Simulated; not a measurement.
# SiC (F-43m): V_C, q = −1, part 2 of 2

One charge state (−1) of a vacancy in SiC (F-43m), run in a cell of 64 host atoms with 1 C taken out.

Plane-wave PAW DFT, r2SCAN; relaxation and single points of a defect supercell at fixed charge in a uniform background.

So far: The starting structure; Geometry, r2SCAN.

## Step 3: Single point

Level of this step: plane-wave PAW DFT, r2SCAN; single point of a charged defect supercell on the structure relaxed with r2SCAN; PAW set soft_1.

Defect states can disperse in a cell of this size, so the energy is taken again at a 2×2×2 shifted mesh, on the relaxed structure. This run also reports how far each state near the gap is spread, and the spin density at the nuclei.

The sampling is now a 2×2×2 shifted mesh.

File qm1_M1.point/input.yaml:

```yaml
crystal:
  checkpoint: "../qm1_M1.relax.run"
  host: checkpoint
total_charge: -1
basis:
  ecutwfc: 500
  xc_grid: 2
hamiltonian:
  xc: r2scan
  pseudopotentials: { kind: paw, paw: { folder: soft_1 } }
kpoints:
  mp_grid: { grid: [2, 2, 2], shift: [0.5, 0.5, 0.5] }
magnetization:
  spin_polarized: true
  initial_magnetization: 1
  spin_locking: { lock_magnetization: hard }
scf:
  occupations: { method: fermi_dirac, width: 0.01 }
  max_iter: 80
output:
  forces: true
  eigenvalues: true
  charged_corrections:
    epsilon: 7.06
    static_epsilon: 10.43
    defect_position: [0.375, 0.375, 0.375]
  eigenstates: { localisation: true }
  populations: true
  efg: {}
  band_densities: [{ bands: [v1, v1] }, { bands: [c1, c1] }]
  write_density: true
  write_potential: true
  volumetric_format: npy
checkpoint:
  read: "../qm1_M1.relax.run"
  write: "../qm1_M1.point.run"
  compress: false
  write_wavefunctions: false
  write_every: 100000
```

Run with:

```console
> dft run input.yaml --threads 4 --pin off --max-ram 7536MiB --backend cpu --events-out ev --progress --plain --runs-dir out
```

Numbers of over 12 decimals in the logs are rounded to 6 here.

The log of the run:

```text
[...]
crystal.checkpoint: the structure is that of <dir>, a `relax` run, at its step 18: its result, under r2scan at a charge of -1 e; 63 atoms read, 0 with a starting moment; crystal.structure_sha256 for this input is
[...]
Crystal: 63 atoms, lattice volume = 661.501 Å³
Basis set: ecut = 500 eV, 16831 PW (Γ), exchange–correlation on 128×128×128 points (8 copies of the dense FFT grid, shifted against one another)
Bands: 190, of which v1, the nominal top of the filled ones, is band 127 counted from 1 (126 counted from 0)
Symmetry: 1 space group operations
[...]
k-points: 4 of 8 (time reversal used)
[...]
Stability of the state it starts from, as read at its close in the collinear treatment: not read, because the mixer in use, unlike msr1, does not test its closes by its own steps (another_mixer); its run was given moments
Starting moments: Σ|m| = 1 μB on 63 of 63 sites; this step starts from the density that it was given
[...]
SCF iter  13: F=-28254.482279 eV  HF=-28254.482279 eV  |F-HF|=1.75e-10  |Δ(HF+E_count)|=   1.49e-8  Δρ=4.79e-7 (↑4.63e-7 ↓4.79e-7)  dr2=5.68e-9  dr2_τ=2.35e-11  dr2_m=1.88e-10  M=1.000 μB ∫|m|=1.191 μB  ethr=1.12e-11  ⟨swp⟩=9.1  Hψ=8714  notcnv=0
SCF 1 converged in 13 iterations: F = -28254.482279 eV  dr2 = 5.68e-9
[...]
this state was not tested for a lower state beside it, because the mixer in use, unlike msr1, does not test its closes by its own steps (another_mixer; see scf.mixing.algorithm and scf.lower_state_search)
SCF converged after 13 iterations
Magnetization: 1.0000 μB (127.0000 up, 126.0000 down)
Absolute magnetization: 1.1950 μB (∫|ρ↑−ρ↓|, with the PAW one-centre terms)
[...]
Per-site moments (μB) at R_I (Å): [(0.000146962, 0.777528), (1.1454714852535247e-5, 0.775046), (7.029349252279293e-5, 0.774074), [... 60 left out ...]
Free energy (F): -28254.482279 eV
[...]
Internal energy: -28254.482279 eV  (E = F + TS)
E sigma→0 (E₀):  -28254.482279 eV
Fermi energy:    11.365234 (↑ 11.365234, ↓ 11.226217) eV
[...]
--- Forces (eV/Å), atoms counted from 1 ---
  atom   1  Si    -0.03174884    -0.02929908     0.05762408
  atom   2  Si    -0.05657785    -0.05460364    -0.00107144
  [... 3 atoms left out ...]
  atom   6  C     -0.03728938    -0.02210030     0.06340284
  [... 4 atoms left out ...]
  atom  11  Si     0.15186233     0.13187530    -0.01856078
  [... 1 atom left out ...]
  atom  13  C      0.01784213     0.03921897     0.02452382
  atom  14  C      0.00562993     0.09880947     0.01645087
  [... 3 atoms left out ...]
  atom  18  Si     0.06813296    -0.01266821    -0.00136079
  [... 14 atoms left out ...]
  atom  33  Si     0.06373996     0.06480341    -0.02771199
  [... 2 atoms left out ...]
  atom  36  C      0.09285222     0.00768525     0.00210547
  atom  37  C      0.04666121     0.02690590     0.03743236
  [... 7 atoms left out ...]
  atom  45  C     -0.04153365    -0.04708400    -0.03277617
  [... 10 atoms left out ...]
  atom  56  Si     0.00003918     0.06485140     0.03081963
  [... 7 atoms left out ...]
  max |Σ_I F_I| component: 2.65e-3 eV/Å
--- PAW observables at the nuclei: V_zz in 10²¹ V/m², potentials from the cell's mean, atoms counted from 1 ---
  [... 10 lines on atoms farther from the defect left out ...]
  atom   6  C  V_zz =    +0.325123   η = 0.3226   by run symmetry: allowed
            electrostatic potential = -418.367533 V   contact ρ = 865.650967 e/Å³   contact ρ_s (e/Å³): all electrons +0.326452, valence +0.353861
  [... 8 lines on atoms farther from the defect left out ...]
  atom  11  Si V_zz =    +3.081563   η = 0.3475   by run symmetry: allowed
[...]
atom  13  C  V_zz =    +1.422996   η = 0.0719   by run symmetry: allowed
[...]
atom  14  C  V_zz =    -0.278102   η = 0.3702   by run symmetry: allowed
[...]
atom  18  Si V_zz =    +1.111214   η = 0.9119   by run symmetry: allowed
[...]
atom  33  Si V_zz =    +3.088999   η = 0.3393   by run symmetry: allowed
[...]
atom  36  C  V_zz =    -0.327598   η = 0.7978   by run symmetry: allowed
[...]
atom  37  C  V_zz =    +1.437088   η = 0.0559   by run symmetry: allowed
[...]
atom  45  C  V_zz =    +0.399428   η = 0.2999   by run symmetry: allowed
[...]
atom  56  Si V_zz =    -1.639152   η = 0.7020   by run symmetry: allowed
[...]
--- Charged-cell corrections in eV (Makov–Payne, q = -1.000 e, ε = 7.060 of the electrons, 10.430 with the ions) ---
[...]
E_corr1          = +0.332082  (monopole, q²α_M/2εL)
  F Makov-Payne    = n/a  (the rows are of the electrons' constant alone; dft place-levels tells what screens the charge)
[...]
--- Band table (eV; the first three rows and the last of 8) ---
[...]
[... further k-points left out ...]
--- Löwdin populations: 63 sites ---
  site symbol       q [e]    m [muB]
     0     Si      2.9591     0.0011
     1     Si      2.9547    -0.0012
  [... 3 atoms left out ...]
     5      C      4.9570     0.0492
  [... 4 atoms left out ...]
    10     Si      3.2832     0.0388
  [... 1 atom left out ...]
    12      C      4.9280    -0.0038
    13      C      4.9719     0.0246
  [... 3 atoms left out ...]
    17     Si      3.3941     0.2898
  [... 14 atoms left out ...]
    32     Si      3.2837     0.0421
  [... 2 atoms left out ...]
    35      C      4.9708     0.0251
    36      C      4.9285    -0.0035
  [... 7 atoms left out ...]
    44      C      4.9570     0.0491
  [... 10 atoms left out ...]
    55     Si      3.4157     0.2693
  [... 7 atoms left out ...]
  spilling = 0.010501 (of n_electrons = 253.000000)
--- Band densities, each state counted as filled ---
  window                                       electrons  max residual (eV)  cut levels
  bands: [v1, v1]                    1.000000 + 1.000000             3.9e-4           0
  bands: [c1, c1]                    1.000000 + 1.000000             4.1e-4           0
```

It took 3.2 min on 4 threads of Arm Neoverse V1, shared host; peak memory 3.6 GiB.

Reading the cycles: dr2 is the Hartree energy of the density residual (eV), the measure of convergence; HF is the Harris–Foulkes estimate of the energy, which meets the free energy F at convergence.

Under r2SCAN at a 2×2×2 shifted mesh the largest force component on this structure is 0.15 eV/Å, so it isn't at rest in these settings.

States next to the filling edge at the first k-point, on the run's own zero (eigenstates.tsv). The participation number counts the atoms that a state is spread over, of 63; bands count from 0.

```csv
spin,band,energy (eV),occupation,participation,largest share on,share
down,120,8.460,1.00,34.2,C63,0.08
down,121,8.502,1.00,34.5,C63,0.08
down,122,8.671,1.00,42.1,C37,0.04
down,123,8.921,1.00,42.3,C39,0.04
down,124,8.949,1.00,41.9,C47,0.05
down,125,10.738,1.00,13.1,Si56,0.19
down,126,11.697,0.00,31.7,Si18,0.10
down,127,11.904,0.00,55.6,Si33,0.04
down,128,11.919,0.00,42.3,Si18,0.09
down,129,12.265,0.00,42.5,Si18,0.08
down,130,12.383,0.00,12.4,Si11,0.18
up,121,8.479,1.00,33.8,C63,0.08
up,122,8.662,1.00,42.1,C37,0.04
up,123,8.910,1.00,42.3,C15,0.04
up,124,8.929,1.00,41.6,C47,0.05
up,125,10.504,1.00,10.0,Si56,0.25
up,126,10.984,1.00,10.1,Si18,0.26
up,127,11.809,0.00,46.8,Si33,0.06
up,128,11.832,0.00,54.2,Si18,0.05
up,129,12.119,0.00,59.1,Si1,0.03
up,130,12.184,0.00,17.4,Si33,0.14
up,131,13.169,0.00,55.9,Si11,0.03
```

Under r2SCAN at the first k-point of a 2×2×2 shifted mesh, the highest filled state is spin up, spread over 10 of 63 atoms, and the lowest empty one, 0.71 eV above it, is spin down, spread over 32 of 63 atoms.

Löwdin populations of the atoms near the centre, and their excess over far atoms of the same element, which can also hold differences between inequivalent host sites (the log counts sites from 0):

```csv
atom,distance from the centre (Å),electrons,excess
Si33,1.71,3.284,0.323
Si11,1.74,3.283,0.323
Si18,1.86,3.394,0.434
Si56,1.86,3.416,0.455
C13,2.96,4.928,-0.051
C37,2.96,4.928,-0.050
C6,3.07,4.957,-0.022
C45,3.08,4.957,-0.022
```

The largest moments in the atoms' spheres: Si18 0.07, Si56 0.06, C6 0.04, C45 0.04, C14 0.01, C36 0.01 μB.

Contact couplings A = (2/3) μ0 ge μB gN μN ρs / (2S h), for each element's most abundant magnetic isotope:

```csv
atom,isotope,distance from the centre (Å),contact spin density (e/Å³),A (MHz)
Si18,29Si,1.86,2.60,-342.6
Si56,29Si,1.86,2.47,-325.1
C6,13C,3.07,0.326,54.4
C45,13C,3.08,0.307,51.2
Si16,29Si,4.74,0.238,-31.4
Si58,29Si,4.75,0.215,-28.3
C47,13C,6.16,0.130,21.7
C36,13C,3.09,0.0881,14.7
C14,13C,3.11,0.0856,14.3
C7,13C,3.11,0.0763,12.7
```

Spin density in the ac plane at fractional y = 0.375, through the centre, with atoms of C within 0.45 Å of it.

Values in units of 1e-2 e/Å³, 13 rows by 16 columns, each cell a mean:
```
 0.5  0.6  0.2  0.0  0.0  0.0  0.0  0.0  0.0  0.0  0.0  0.0  0.0  0.2  0.7  0.4
 0.1  0.1  0.1  0.0  0.0  0.0  0.0  0.0  0.0  0.0  0.1  0.1  0.2  1.0  1.0  0.5
 0.0  0.0  0.0  0.0  0.0  0.0  0.0  0.0  0.0  0.1  0.5  0.7  0.4  0.6  0.3  0.0
 0.0 -0.1  0.0  0.0  0.0  0.0  0.0  0.0  0.0  0.1  1.4  2.1  1.1  0.2  0.1  0.0
 0.0 -0.2 -0.1 -0.1  0.1  0.3  0.4 -0.1  0.5  2.8  2.1  1.5  0.7  0.3  0.1  0.1
 0.0  0.0 -0.2 -0.1  0.3  1.6  3.1  2.4  0.2  2.9  2.2  0.1  0.0  0.0  0.0  0.0
 0.0  0.0  0.1  0.1 -0.1  1.6  5.7  8.1  4.1  0.3  0.0  0.0  0.0  0.0  0.0  0.0
 0.0  0.1  0.7  1.6  1.0 -0.4  1.6  5.7  5.5  1.9  0.2  0.0  0.0  0.0  0.0  0.0
 0.0  0.0  0.8  3.9  6.6  3.5 -0.1  0.2  1.7  1.1  0.3  0.0  0.0  0.0  0.0  0.0
 0.0  0.0  0.0  1.8  7.4  7.7  3.4  0.3  0.0  0.2  0.1  0.0  0.0  0.0  0.0  0.0
 0.0  1.0  4.1  0.7  1.3  3.3  2.5  0.8 -0.1 -0.2 -0.1  0.0  0.1  0.0  0.1  0.1
 1.3  2.1  2.4  1.5 -0.1  0.3  0.4  0.2  0.0  0.0 -0.2  0.0  0.1  0.1  0.2  0.6
 1.9  1.8  0.3  0.0  0.0  0.0  0.0  0.0  0.0  0.0 -0.1 -0.1  0.0  0.0  0.1  0.7
```
Columns run along a (8.7 Å), rows up along c (8.7 Å). Atoms in or near the plane, at fractional coordinates: C at (0.13, 0.13), C at (0.14, 0.62), C at (0.38, 0.88), C at (0.62, 0.13), C at (0.88, 0.38), C at (0.63, 0.63), C at (0.88, 0.88).

Electrostatic potential energy in the ac plane at fractional y = 0.375, through the centre, with atoms of C within 0.45 Å of it. With pseudopotentials it is smooth inside the atoms' cores, unlike the true potential.

Values in eV, 13 rows by 16 columns, each cell a mean:
```
  8  10  10   8   7  -2  -7   6   8  10  10   8   7  -2  -7   6
 10  11  11  10   7 -29 -40  -2  10  11  11  10   7 -29 -40  -3
  7   9  10   8   7  -1  -5   6   7  10  10   8   7   0  -5   6
  6   7   5   7   7   9  10   8   7   4   2   7   7  10  10   8
  8 -18 -35  -6  10  11  11  10   7 -27 -37  -2  10  11  11  10
  8  -9 -24   0  10  11  11  10   8  -9 -16   4   8  10  10   9
  7   9  10   9   8   9  11   9   8  10  10   7   6   8   8   7
  9  11  11  10   9  11  11  11  10  11  11  10   7 -20 -30   1
  9  10  11  10  10  11  11  10   9  11  11  10   7 -19 -28   1
  6   9  10   9   8  10  10   8   9  10   9   8   7   8   8   7
  7 -11 -19   4  10  11  11  10   7 -20 -21   5   9  10  11   9
  7 -25 -36  -2  10  11  11  11   5 -27 -29   4  10  10  11  10
  7   5   4   7   7   9  10   8   7   6   6   7   6   9  10   8
```
Columns run along a (8.7 Å; values clipped at the 3rd and 97th percentile), rows up along c (8.7 Å). Atoms in or near the plane, at fractional coordinates: C at (0.13, 0.13), C at (0.14, 0.62), C at (0.38, 0.88), C at (0.62, 0.13), C at (0.88, 0.38), C at (0.63, 0.63), C at (0.88, 0.88).

Valence density in the ac plane at fractional y = 0.375, through the centre, with atoms of C within 0.45 Å of it. It is the smooth field of the valence electrons, not physical close to the nuclei.

Ten even steps from '0' (0.1 e/Å³) to '9' (1.6 e/Å³), each cell a mean:
```
100000124432100000123432
100000258973100000248973
100000269994100000269994
100000259984100000259983
100000135652100000135642
111111112221111111112221
122332100000124432100000
136763100000258963100000
158995100000269994100000
259984100000259984100000
136753100000135652100000
112221100001112221111111
100000000011100000124432
100000000001000000258973
100000000000000000269994
100000000000000000259984
100000110000000000135652
111111110000111111112221
124432100000134532100000
258863100000258963100000
269984100000279973100000
259984100000269962100000
135652100000135532100000
112221111111112111111111
```
Columns run along a (8.7 Å), rows up along c (8.7 Å). Atoms in or near the plane, at fractional coordinates: C at (0.13, 0.13), C at (0.14, 0.62), C at (0.38, 0.88), C at (0.62, 0.13), C at (0.88, 0.38), C at (0.63, 0.63), C at (0.88, 0.88).

From the caveats of place-levels on the r2SCAN run of this state at a 2×2×2 shifted mesh, each cut to its opening words:

- charge −1 (1 μB): it parts from the run at its places by a charge that spreads by about 1.8 Å along one vector (1.5 Å or more is wide), by its potential at epsilon 7.06, taken [...]
- charge −1 (1 μB): a band-filling correction moves a carrier to the host's band edge, which changes its energy by -0.298 eV
- charge −1 (1 μB): the host's ions (past the first shell or, of a walk that freed a part, those that it held) aren't shown at rest: they stand up to 0.123 Å off their sites, 0.41 [...]
- charge −1 (1 μB): flagged: stability check not made

## Step 4: Outcome

| Quantity | Value |
| --- | --- |
| charge | −1 |
| total moment | 1.00 μB, locked in the input |
| energy gained in the first finished relaxation of this state as set up | 2.25 eV, from the randomly displaced start |
| largest displacement from the ideal sites | 0.27 Å |
| atoms nearest to the centre | Si 1.71, Si 1.74, Si 1.86, Si 1.86, C 2.96, C 2.96 Å |
| highest filled state at the first k-point | spin up, spread over 10 of 63 atoms |
| lowest empty state at the first k-point | 0.71 eV above it, spin down, spread over 32 of 63 atoms |

At charge −1 the cell relaxes by 2.25 eV from its start (a figure that depends in part on that start) in its first finished relaxation; after the last one (r2SCAN) atoms stand up to 0.27 Å from the ideal sites; at the first k-point the highest filled state is spread over 10 of 63 atoms and the lowest empty one lies 0.71 eV above it. place-levels (r2SCAN) holds charge −1 at 1 μB, and puts (0/−1) at 2.04 eV (with band filling) and (−1/−2) at 2.28 eV (with band filling) above the valence top, with a gap of 1.69 eV. The energy fell by 2.248 eV from the randomly displaced start; against the sites as typed, Si33 ends farthest off, by 0.27 Å, once the mean shift is taken out. Against a neutral run at the same places, place-levels reads the difference in charge as wide (1.75 Å where it is widest against the cell, wide from 1.51 Å); the carrier so read can be that of either run. Under r2SCAN at a 2×2×2 shifted mesh, the place-levels run that reads this state adds a band-filling term of -0.30 eV, which it does where it finds carriers beyond a band edge of the host. Under r2SCAN the spin or a carrier reads as spread out; as far as it is, those hyperfine couplings shrink as the cell grows and aren't those of a centre alone. Limits: the images are only 8.7 Å apart; r2SCAN makes the gap too small and tends to spread out bound carriers; force components of up to 0.15 eV/Å remain in a run at the final settings.

[Logs are printed without paths, hosts, clocks, repeated set-up lines and the standing remarks that a program may print on its own settings, such as how far it seeks lower states.]

[Hosts, paths, dates, database ids (printed as entryN), source tags and the programs' standing remarks are cut or masked in the printed files.]

[A defect's name tells the site on which it was built; relaxed atoms can leave that site.]

[For some hosts the program warned that the k-mesh of the response run may be too coarse for force constants and the static dielectric constant; such warnings are not shown here.]
